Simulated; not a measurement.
# The substitutional impurity Sb_Si in SiC (P6_3mc) at charge +1, part 2 of 2

How does the lattice of SiC (P6_3mc) respond to Sb_Si at charge +1, and which states lie at the filling edge? The model is a cell of 108 host atoms with 1 Si taken out and 1 Sb put in.

Plane-wave PAW DFT, r2SCAN; relaxation and single points of a defect supercell at fixed charge in a uniform background.

So far: Set-up; Geometry, r2SCAN.

## (3) Single point on the relaxed structure

Level of this step: plane-wave PAW DFT, r2SCAN; single point of a charged defect supercell on the structure relaxed with r2SCAN; PAW set soft_1.

Defect states can disperse in a cell of this size, so the energy is taken again at a 2×2×2 shifted mesh, on the relaxed structure. This run also reports how far each state near the gap is spread.

The sampling is now a 2×2×2 shifted mesh.

Input file qp1.point/input.yaml:

```yaml
crystal:
  checkpoint: "../qp1.relax.run"
  host: checkpoint
total_charge: 1
basis:
  ecutwfc: 500
  xc_grid: 2
hamiltonian:
  xc: r2scan
  pseudopotentials: { kind: paw, paw: { folder: soft_1 } }
kpoints:
  mp_grid: { grid: [2, 2, 2], shift: [0.5, 0.5, 0.5] }
scf:
  occupations: { method: fermi_dirac, width: 0.01 }
  max_iter: 60
output:
  forces: true
  eigenvalues: true
  charged_corrections:
    epsilon: [7.09, 7.09, 7.35]
    static_epsilon: [10.43, 10.43, 10.95]
    defect_position: [0.666667, 0.666667, 0.499722]
  eigenstates: { localisation: true }
  populations: true
  band_densities: [{ bands: [v1, v1] }, { bands: [c1, c1] }]
  write_density: true
  write_potential: true
  volumetric_format: npy
checkpoint:
  read: "../qp1.relax.run"
  write: "../qp1.point.run"
  compress: false
  write_wavefunctions: false
  write_every: 100000
```

Launch:

```sh
$ dft run input.yaml --threads 4 --pin off --max-ram 15073MiB --backend cpu --events-out ev --progress --plain --runs-dir out
```

Numbers of over 12 decimals in the logs are rounded to 6 here.

Output:

```text
[...]
crystal.checkpoint: the structure is that of <dir>, a `relax` run, at its step 5: its result, under r2scan at a charge of 1 e; 108 atoms read, 0 with a starting moment; crystal.structure_sha256 for this input is
[...]
Crystal: 108 atoms, lattice volume = 1116.095 Å³
Basis set: ecut = 500 eV, 28399 PW (Γ), exchange–correlation on 144×144×240 points (8 copies of the dense FFT grid, shifted against one another)
Bands: 329, of which v1, the nominal top of the filled ones, is band 221 counted from 1 (220 counted from 0)
Symmetry: 1 space group operations
[...]
k-points: 4 of 8 (time reversal used)
[...]
SCF iter   6: F=-53999.241076 eV  HF=-53999.241076 eV  |F-HF|=1.34e-8  |Δ(HF+E_count)|=   2.89e-8  Δρ=2.25e-6  dr2=5.59e-8  dr2_τ=5.36e-9  ethr=2.26e-11  ⟨swp⟩=15.2  Hψ=10558  notcnv=0
SCF 1 converged in 6 iterations: F = -53999.241076 eV  dr2 = 5.59e-8
[...]
SCF converged after 6 iterations
Free energy (F): -53999.241076 eV
[...]
Internal energy: -53999.241076 eV  (E = F + TS)
E sigma→0 (E₀):  -53999.241076 eV
Fermi energy:    10.866458 eV
[...]
--- Forces (eV/Å), atoms counted from 1 ---
  atom   1  Si     0.04228945    -0.02544402     0.02901782
  atom   2  Si    -0.04014938     0.02930665     0.03759018
  [... 26 atoms left out ...]
  atom  29  Si     0.02349407    -0.01919213     0.04359486
  [... 23 atoms left out ...]
  atom  53  Si     0.01720056    -0.09153171     0.04178764
  [... 5 atoms left out ...]
  atom  59  C      0.13231545     0.14578945     0.02721432
  [... 5 atoms left out ...]
  atom  65  Si     0.04068978     0.00248328     0.03393912
  [... 5 atoms left out ...]
  atom  71  C     -0.07021727     0.03454985    -0.01545503
  [... 5 atoms left out ...]
  atom  77  Si     0.01954067    -0.03239484     0.03093275
  [... 11 atoms left out ...]
  atom  89  Si     0.03008998    -0.00978904     0.04612597
  [... 11 atoms left out ...]
  atom 101  Sb    -0.00006820    -0.00522647     0.01356736
  [... 2 atoms left out ...]
  atom 104  C      0.07383501    -0.03272788    -0.07066385
  [... 2 atoms left out ...]
  atom 107  C     -0.06264086    -0.19105203     0.01814172
  [... 1 atom left out ...]
  max |Σ_I F_I| component: 6.56e-2 eV/Å
[...]
F Makov-Payne    = n/a  (the rows are of the electrons' constant alone; dft place-levels tells what screens the charge)
[...]
--- Band table (eV) ---
[...]
[... further k-points left out ...]
--- Löwdin populations: 108 sites ---
  site symbol       q [e]
     0     Si      2.9249
     1     Si      2.9280
  [... 26 atoms left out ...]
    28     Si      2.9456
  [... 23 atoms left out ...]
    52     Si      2.9433
  [... 5 atoms left out ...]
    58      C      4.9792
  [... 5 atoms left out ...]
    64     Si      2.9447
  [... 5 atoms left out ...]
    70      C      4.9811
  [... 5 atoms left out ...]
    76     Si      2.9447
  [... 11 atoms left out ...]
    88     Si      2.9455
  [... 11 atoms left out ...]
   100     Sb     13.4353
  [... 2 atoms left out ...]
   103      C      4.9824
  [... 2 atoms left out ...]
   106      C      4.9791
  [... 1 atom left out ...]
  spilling = 0.009879 (of n_electrons = 442.000000)
--- Band densities, each state counted as filled ---
  window                                       electrons  max residual (eV)  cut levels
  bands: [v1, v1]                               2.000000             3.1e-9           0
  bands: [c1, c1]                               2.000000             3.6e-4           0
```

Elapsed: 4.2 min, on 4 threads of Arm Neoverse V1, shared host; peak memory 8.1 GiB.

Under r2SCAN at a 2×2×2 shifted mesh the largest force component on this structure is 0.19 eV/Å, so it isn't at rest in these settings.

States next to the filling edge at the first k-point, on the run's own zero (eigenstates.tsv). The participation number counts the atoms that a state is spread over, of 108; bands count from 0.

| spin | band | energy (eV) | occupation | participation | largest share on | share |
| --- | --- | --- | --- | --- | --- | --- |
| both | 215 | 8.874 | 2.00 | 66.5 | C72 | 0.03 |
| both | 216 | 8.966 | 2.00 | 72.4 | C44 | 0.02 |
| both | 217 | 9.102 | 2.00 | 80.4 | C9 | 0.02 |
| both | 218 | 9.126 | 2.00 | 75.6 | C94 | 0.02 |
| both | 219 | 9.212 | 2.00 | 71.7 | C19 | 0.02 |
| both | 220 | 9.340 | 2.00 | 77.9 | C12 | 0.02 |
| both | 221 | 12.376 | 0.00 | 85.6 | Sb101 | 0.02 |
| both | 222 | 12.417 | 0.00 | 90.2 | Sb101 | 0.02 |
| both | 223 | 12.693 | 0.00 | 91.8 | Si88 | 0.02 |
| both | 224 | 12.724 | 0.00 | 84.4 | Si64 | 0.02 |
| both | 225 | 12.955 | 0.00 | 98.4 | Sb101 | 0.02 |

Under r2SCAN at the first k-point of a 2×2×2 shifted mesh, the highest filled state is spread over 78 of 108 atoms, and the lowest empty one, 3.04 eV above it, is spread over 86 of 108 atoms.

Löwdin populations of the atoms near the centre, and their excess over far atoms of the same element, which can also hold differences between inequivalent host sites (the log counts sites from 0):

| atom | distance from the centre (Å) | electrons | excess |
| --- | --- | --- | --- |
| Sb101 | 0.00 | 13.435 | - |
| C71 | 2.05 | 4.981 | 0.007 |
| C59 | 2.06 | 4.979 | 0.005 |
| C107 | 2.06 | 4.979 | 0.005 |
| C104 | 2.06 | 4.982 | 0.009 |
| Si89 | 3.12 | 2.945 | 0.011 |
| Si29 | 3.12 | 2.946 | 0.012 |
| Si53 | 3.12 | 2.943 | 0.009 |

Smooth density of the highest filled band in the ac plane at fractional y = 0.667, through the centre, with atoms of Si and C and Sb within 0.45 Å of it.

Ten steps, logarithmic in the rise over the least value, from '0' (0.00 × 1e-2 Å⁻³) to '9' (1.44 × 1e-2 Å⁻³), each cell a mean:
```
54445444543444444543444444
87521246886421357875311367
99752478999643579998633689
98753578998643679998634689
54432345554322355554322455
00244420000244310001344210
00357642001466631002566520
00357653100367642001466531
00134431000134321000234310
01233210001222100000122100
12444310013443212222333210
13445443123444323431334432
43222222443211112332111123
76420025776420024554210246
87531257887421246775312467
86531357876422468875412578
43222234543222245543222234
00245531001355420001455420
02578752003577631014677530
03577630013677520014677410
01344310002343210002343100
00124543100134542001234431
13567775214567764124577763
35678876336777775346777764
```
Columns run along a (9.2 Å), rows up along c (15.1 Å). Atoms in or near the plane, at fractional coordinates: Si at (0.00, 0.50), Si at (0.00, 0.00), C at (0.00, 0.87), C at (0.00, 0.37), Si at (0.33, 0.50), Si at (0.33, 0.00), C at (0.33, 0.87), C at (0.33, 0.37), Sb at (0.67, 0.50), Si at (0.67, 0.00), C at (0.67, 0.87), C at (0.67, 0.36).

Smooth density of the lowest empty band in the ac plane at fractional y = 0.667, through the centre, with atoms of Si and C and Sb within 0.45 Å of it.

Ten steps, logarithmic in the rise over the least value, from '0' (0.01 × 1e-2 Å⁻³) to '9' (1.13 × 1e-2 Å⁻³), each cell a mean:
```
44333344323444444345555554
66544455533444455555444445
76543334655433446665422356
97534445776444456765455468
54456655444567654434688755
01356653102566653014688753
43356655444445554434677655
88765577888864677777655788
99974578999875789988756899
99863478998754689998634789
98644457888633567888655568
66777765567777757887766545
57888876567888877867776665
77666666776677764467766567
86322236875333346765433357
76455555775444444654444457
44567654444566543455555444
01456541002455530012333200
11245530011233321012344201
65532334455532444443322456
77653345666654555554324677
76531134555532345543223567
54222223443211234432221235
21234433212333332223444442
```
Columns run along a (9.2 Å), rows up along c (15.1 Å). Atoms in or near the plane, at fractional coordinates: Si at (0.00, 0.50), Si at (0.00, 0.00), C at (0.00, 0.87), C at (0.00, 0.37), Si at (0.33, 0.50), Si at (0.33, 0.00), C at (0.33, 0.87), C at (0.33, 0.37), Sb at (0.67, 0.50), Si at (0.67, 0.00), C at (0.67, 0.87), C at (0.67, 0.36).

Valence density in the ac plane at fractional y = 0.667, through the centre, with atoms of Si and C and Sb within 0.45 Å of it. It is the smooth field of the valence electrons, not physical close to the nuclei.

Ten steps, logarithmic in the rise over the least value, from '0' (0 e/Å³) to '9' (11 e/Å³), each cell a mean:
```
22211122222211122222211222
44210123443200124443100134
55421235555321245554312345
55432235554322345554322345
22221222222211222222211222
00112210000122110000122100
00234321001233310001333210
01234321001344321002344310
00122210000122210001222210
00112110000111111111111110
12233322222222234543222222
12333332112332358996322332
22221122222211248985211222
44210123443200124443100134
55421235555321245554211345
55432235554322345554322345
22221222222211223332211222
00112210000122110000122100
00233321001233310001233210
01234321001344321002344310
00122210000122210001222210
00112110000122110001122110
12233322222233322122333222
12333332112333332123333331
```
Columns run along a (9.2 Å), rows up along c (15.1 Å). Atoms in or near the plane, at fractional coordinates: Si at (0.00, 0.50), Si at (0.00, 0.00), C at (0.00, 0.87), C at (0.00, 0.37), Si at (0.33, 0.50), Si at (0.33, 0.00), C at (0.33, 0.87), C at (0.33, 0.37), Sb at (0.67, 0.50), Si at (0.67, 0.00), C at (0.67, 0.87), C at (0.67, 0.36).

From the caveats of place-levels on the r2SCAN run of this state at a 2×2×2 shifted mesh, each cut to its opening words:

- charge +1: how wide its charge is, is not read beside other atoms or cores, and a band state would take no correction

## (4) What came out

```yaml
charge: +1
total_moment: none, the run has no spin polarisation
energy_gained_in_the_first_finished_relaxation_of_this_state_as_set_up: 5.33 eV, from the randomly displaced start
largest_displacement_from_the_ideal_sites: 0.17 Å
neighbours_of_sb101: C 2.05, C 2.06, C 2.06, C 2.06, Si 3.12, Si 3.12, Si 3.12, Si 3.12, Si 3.13, Si 3.13, Si 3.15, Si 3.15, Si 3.15, Si 3.15 Å
move_of_sb101_off_its_site: 0.00 Å
highest_filled_state_at_the_first_k_point: spread over 78 of 108 atoms
lowest_empty_state_at_the_first_k_point: 3.04 eV above it, spread over 86 of 108 atoms
```

**Reading.** At charge +1 the cell relaxes by 5.33 eV from its start (a figure that depends in part on that start) in its first finished relaxation; after the last one (r2SCAN) atoms stand up to 0.17 Å from the ideal sites; at the first k-point the highest filled state is spread over 78 of 108 atoms and the lowest empty one lies 3.04 eV above it. place-levels (r2SCAN) holds charge +1 at 0 μB, and puts (+1/0) at 2.41 eV (with band filling) above the valence top, with a gap of 2.37 eV. The energy fell by 5.334 eV from the randomly displaced start; against the sites as typed, C107 ends farthest off, by 0.17 Å, once the mean shift is taken out. Against a neutral run at the same places, place-levels reads the difference in charge as wide (3.46 Å where it is widest against the cell, wide from 1.39 Å); the carrier so read can be that of either run. What this leaves open: r2SCAN makes the gap too small and tends to spread out bound carriers; spin–orbit coupling, which can matter with heavy atoms, is left out; force components of up to 0.19 eV/Å remain in a run at the final settings.

[Logs are printed without paths, hosts, clocks, repeated set-up lines and the standing remarks that a program may print on its own settings, such as how far it seeks lower states.]

[Hosts, paths, dates, database ids (printed as entryN), source tags and the programs' standing remarks are cut or masked in the printed files.]

[A defect's name tells the site on which it was built; relaxed atoms can leave that site.]

[For some hosts the program warned that the k-mesh of the response run may be too coarse for force constants and the static dielectric constant; such warnings are not shown here.]
